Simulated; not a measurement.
## How many bands does the GW gap of InSe (P-6m2) need?

How do accuracy and time trade against each other in G0W0 on InSe (P-6m2)?

Method: G0W0 on LDA, plane waves, PAW.

This is a report of a sequence of runs, with most program output left out.

**1. Starting point**

Symmetry: P-6m2, No. 187, hexagonal system. The conventional cell has a = 3.975 Å, b = 3.975 Å, c = 16.264 Å, α = 90.00°, β = 90.00°, γ = 120.00°. Nearest to In lie 3 Se at 2.62 Å and 1 In at 2.74 Å. Nearest to Se lie 3 In at 2.62 Å. Nearest to Se lie 3 In at 2.62 Å. Farther neighbours and most contacts between anions are not listed.

The structure was relaxed with LDA. The runs that relaxed it are not among those shown. The default PAW set here is soft_2. Its files were made with PBE.

**2. 137 empty bands, screening to 42 eV**

Now the one-shot GW correction: screening in the RPA, then the self-energy of the levels asked for.

input.yaml reads:

```yaml
crystal:
  lattice:
    - [3.9748709455, 0.0, 0.0]
    - [-1.9874354728, 3.4423392156, 0.0]
    - [0.0, 0.0, 16.2636494814]
  atoms:
    - { symbol: In, position: [0.0, 0.0, 0.5842950809] }
    - { symbol: In, position: [0.0, 0.0, 0.4157049191] }
    - { symbol: In, position: [0.3333333333, 0.6666666667, 0.9156997426] }
    - { symbol: In, position: [0.3333333333, 0.6666666667, 0.0843002574] }
    - { symbol: Se, position: [0.6666666667, 0.3333333333, 0.8378264049] }
    - { symbol: Se, position: [0.6666666667, 0.3333333333, 0.1621735951] }
    - { symbol: Se, position: [0.3333333333, 0.6666666667, 0.6621026916] }
    - { symbol: Se, position: [0.3333333333, 0.6666666667, 0.3378973084] }
kpoints:
  mp_grid: { grid: [6, 6, 2] }
hamiltonian:
  xc: lda
scf:
  occupations: { method: fixed }
gw:
  n_empty_bands: 137
  ecut_chi: 42
  qp_bands: [v2, c2]
  qp_kpoints: band_edges
  screening: { model: contour_deformation }
```

Started as:

```console
$ dft run input.yaml --threads 3 --pin off --max-ram 92160MiB --backend cuda --events-out ev --progress --plain --runs-dir out --devices 1 --max-vram 13GiB
```

The job ended after 20 s (1 × NVIDIA H100 80GB HBM3 (shared by 6 runs) with 3 threads of AMD EPYC 7R13 (Zen 3), shared host; peak memory 1.4 GiB).

Numbers from this step:

```yaml
bands_summed: 195
rpa_eps_infinity_on_this_mesh_eigenvalues: 9.436, 9.436, 306.1
plane_waves_in_the_screening_matrix: 137
q_points_in_the_mesh: 72
g0w0_gap_on_the_mesh: 0.9812 eV
k_of_the_valence_top: 0, 0, 0
k_of_the_conduction_bottom: 0, 0, 0
starting_gap_on_the_mesh: 0.1714 eV
z_at_the_valence_top: 0.6409
z_at_the_conduction_bottom: 0.6555
least_direct_g0w0_gap_on_the_computed_points: 0.9812 eV
```

The gap on the mesh goes from 0.17 eV to 0.98 eV, a correction of +0.81 eV. The program marks an edge row as in doubt. Between the two edge states, bare exchange in place of the xc potential would open the gap by 4.97 eV, and correlation takes back 4.16 eV.

**3. 389 empty bands, screening to 84 eV**

Bands and screening cutoff are moved together, since each hides the error of the other.

Changes to input.yaml since step 2:

```diff
@@ -21,4 +21,4 @@
 gw:
-  n_empty_bands: 137
-  ecut_chi: 42
+  n_empty_bands: 389
+  ecut_chi: 84
   qp_bands: [v2, c2]
```

It took 50 s on 1 × NVIDIA H100 80GB HBM3 (shared by 6 runs) with 3 threads; peak memory 2.2 GiB; 81 s of CPU time.

This step gave:

```yaml
bands_summed: 447
rpa_eps_infinity_on_this_mesh_eigenvalues: 9.283, 9.283, 304.9
plane_waves_in_the_screening_matrix: 355
q_points_in_the_mesh: 72
g0w0_gap_on_the_mesh: 0.9327 eV
k_of_the_valence_top: 0, 0, 0
k_of_the_conduction_bottom: 0, 0, 0
starting_gap_on_the_mesh: 0.1714 eV
z_at_the_valence_top: 0.6357
z_at_the_conduction_bottom: 0.6520
least_direct_g0w0_gap_on_the_computed_points: 0.9327 eV
```

Against the run with 6×6×2 mesh, 137 empty bands, screening to 42 eV, the gap moves by −0.05 eV.

**4. 837 empty bands, screening to 140 eV**

Changes to input.yaml since step 3:

```diff
@@ -21,4 +21,4 @@
 gw:
-  n_empty_bands: 389
-  ecut_chi: 84
+  n_empty_bands: 837
+  ecut_chi: 140.0
   qp_bands: [v2, c2]
```

The job ended after 3.4 min (1 × NVIDIA H100 80GB HBM3 (shared by 6 runs) with 3 threads; peak memory 4.3 GiB; 5.4 min of CPU time).

This step gave:

* bands summed: 895
* RPA ε∞ on this mesh (eigenvalues): 9.259, 9.259, 304.9
* plane waves in the screening matrix: 823
* G0W0 gap on the mesh: 0.8078 eV
* k of the valence top: 0, 0, 0
* k of the conduction bottom: 0, 0, 0
* starting gap on the mesh: 0.1714 eV
* least direct G0W0 gap on the computed points: 0.8078 eV

Against the run with 6×6×2 mesh, 389 empty bands, screening to 84 eV, the gap moves by −0.12 eV.

**5. Changing the k mesh: 6×6×1 mesh, 389 empty bands, screening to 84 eV**

Only the mesh changes. It samples the long-range screening, which converges on its own terms. Bands and cutoff differ from the step before, so it is read against an earlier run that matches them.

Changes to input.yaml since step 4:

```diff
@@ -15,3 +15,3 @@
 kpoints:
-  mp_grid: { grid: [6, 6, 2] }
+  mp_grid: { grid: [6, 6, 1] }
 hamiltonian:
@@ -21,4 +21,4 @@
 gw:
-  n_empty_bands: 837
-  ecut_chi: 140.0
+  n_empty_bands: 389
+  ecut_chi: 84
   qp_bands: [v2, c2]
```

Run time: 20 s. Hardware: 1 × NVIDIA H100 80GB HBM3 (shared by 6 runs) with 3 threads; peak memory 1.7 GiB; 29 s of CPU time.

This step gave:

```
bands summed                                 : 447
RPA ε∞ on this mesh (eigenvalues)            : 9.930, 9.930, 618.4
plane waves in the screening matrix          : 355
G0W0 gap on the mesh                         : 1.139 eV
k of the valence top                         : 0, 0, 0
k of the conduction bottom                   : 0, 0, 0
starting gap on the mesh                     : 0.1679 eV
least direct G0W0 gap on the computed points : 1.139 eV
```

Against the run with 6×6×2 mesh, 389 empty bands, screening to 84 eV, the gap moves by +0.21 eV.

**6. Changing the frequency model: 6×6×2 mesh, 389 empty bands, screening to 84 eV, plasmon pole**

A plasmon pole stands in for the full frequency dependence of the screening; this run shows what that costs in accuracy.

Changes to input.yaml since step 5:

```diff
@@ -15,3 +15,3 @@
 kpoints:
-  mp_grid: { grid: [6, 6, 1] }
+  mp_grid: { grid: [6, 6, 2] }
 hamiltonian:
@@ -25,2 +25,2 @@
   qp_kpoints: band_edges
-  screening: { model: contour_deformation }
+  screening: { model: godby_needs }
```

The job ended after 72 s (1 × NVIDIA H100 80GB HBM3 (shared by 6 runs) with 3 threads; peak memory 2.9 GiB).

This step gave:

```
bands summed                                 : 447
plasmon-pole fit frequency                   : 26.81 eV
RPA ε∞ on this mesh (eigenvalues)            : 9.283, 9.283, 304.9
plane waves in the screening matrix          : 355
G0W0 gap on the mesh                         : 0.9239 eV
k of the valence top                         : 0, 0, 0
k of the conduction bottom                   : 0, 0, 0
starting gap on the mesh                     : 0.1714 eV
least direct G0W0 gap on the computed points : 0.9239 eV
```

Against the run with 6×6×2 mesh, 389 empty bands, screening to 84 eV, the gap moves by −0.009 eV.

**7. Changing the files: 6×6×2 mesh, 389 empty bands, screening to 84 eV, hard PAW files**

Other atomic data (hard PAW) test the pseudisation: the cutoff goes from 420 to 710 eV and the valence electrons from 116 to 148, which opens shells that were frozen.

Changes to input.yaml since step 6:

```diff
@@ -18,2 +18,3 @@
   xc: lda
+  pseudopotentials: { kind: paw, source: dft }
 scf:
@@ -25,2 +26,2 @@
   qp_kpoints: band_edges
-  screening: { model: godby_needs }
+  screening: { model: contour_deformation }
```

It took 1.7 min on 1 × NVIDIA H100 80GB HBM3 (shared by 6 runs) with 3 threads; peak memory 2.9 GiB.

This step gave:

- bands summed: 463
- RPA ε∞ on this mesh (eigenvalues): 9.288, 9.288, 295.7
- plane waves in the screening matrix: 355
- G0W0 gap on the mesh: 0.9698 eV
- k of the valence top: 0, 0, 0
- k of the conduction bottom: 0, 0, 0
- starting gap on the mesh: 0.1732 eV
- least direct G0W0 gap on the computed points: 0.9698 eV

Against the run with 6×6×2 mesh, 389 empty bands, screening to 84 eV, the gap moves by +0.04 eV.

**8. Convergence and cost**

Times are wall times on 1 × NVIDIA H100 80GB HBM3 (shared by 6 runs) with 3 threads of AMD EPYC 7R13 (Zen 3), shared host, good to a factor of about two.

```tsv
mesh	files	frequency	bands summed	cutoff (eV)	start (eV)	G0W0 (eV)	time	host memory (GiB)
6×6×2	default PAW	contour deformation	195	42	0.171	0.981	20 s	1.4
6×6×2	default PAW	contour deformation	447	84	0.171	0.933	50 s	2.2
6×6×2	default PAW	contour deformation	895	140	0.171	0.808	3.4 min	4.3
6×6×1	default PAW	contour deformation	447	84	0.168	1.139	20 s	1.7
6×6×2	default PAW	plasmon pole	447	84	0.171	0.924	72 s	2.9
6×6×2	hard PAW	contour deformation	463	84	0.173	0.970	1.7 min	2.9
```

The parts of the quasiparticle energy at the two band edges (eV; QP = start + Σx + Σc − Vxc):

```tsv
run	edge	start	Σx	Σc	Vxc	Z	QP
195 bands	valence top	7.72	-16.37	1.41	-15.25	0.64	8.01
195 bands	conduction bottom	7.89	-10.68	-2.75	-14.53	0.66	9.00
447 bands	valence top	7.72	-16.37	1.04	-15.25	0.64	7.64
447 bands	conduction bottom	7.89	-10.68	-3.17	-14.53	0.65	8.58
895 bands	valence top	7.72	-16.37	0.83	-15.25	0.63	7.43
895 bands	conduction bottom	7.89	-10.68	-3.51	-14.53	0.65	8.24
```

**9. What came out**

| Property | Result |
| --- | --- |
| 195 bands, 42 eV | 0.981 eV |
| 447 bands, 84 eV | 0.933 eV |
| 895 bands, 140 eV | 0.808 eV |
| mesh and start | 6×6×2, LDA |

What this shows: From 195 to 895 bands the gap moves by −0.17 eV while the time grows 10-fold. Σc changes by −0.59 eV at the valence top and −0.76 eV at the conduction bottom, so the levels themselves move more than the gap between them. On the 6×6×1 mesh in place of 6×6×2 the gap differs by +0.21 eV, of which −0.003 eV is already in the start. The plasmon-pole model gives −0.01 eV against contour deformation, 1 % of the correction, and saved no time in this program. Hard PAW files move the gap by +0.04 eV at equal bands and cutoff, +0.002 eV of it in the start. The 6×6×2 mesh is coarse for this cell (its supercell is 24 Å along the shortest edge). The RPA ε∞ on it, from the LDA start, is 9.26 and 304.86; such meshes misread the long-range screening, most where the gap is narrow. On this mesh the RPA ε∞ passes 90, more than nearly any semiconductor shows; a coarse mesh does this where one point with a narrow direct gap carries much weight. The screening is then too strong, and the G0W0 gap should not be taken as the material's. The many-body steps are scalar-relativistic: spin-orbit coupling is not in them. The program marks a band-edge row as in doubt, so the gap is less sure than its digits.

[Paths, hosts, dates, memory and timing lines, banners, echoed tables and standing remarks are left out of the program output.]

[Logs are printed without paths, hosts, clocks, repeated set-up lines and the standing remarks that a program may print on its own settings, such as how far it seeks lower states.]

[Runs of the session that timed out or met a known fault of the program may be left out.]

[Cells called generated may have been cut or substituted from an entry of the Crystallography Open Database or the Materials Project.]

[Hosts, paths, dates, database ids (printed as entryN), source tags and the programs' standing remarks are cut or masked in the printed files.]
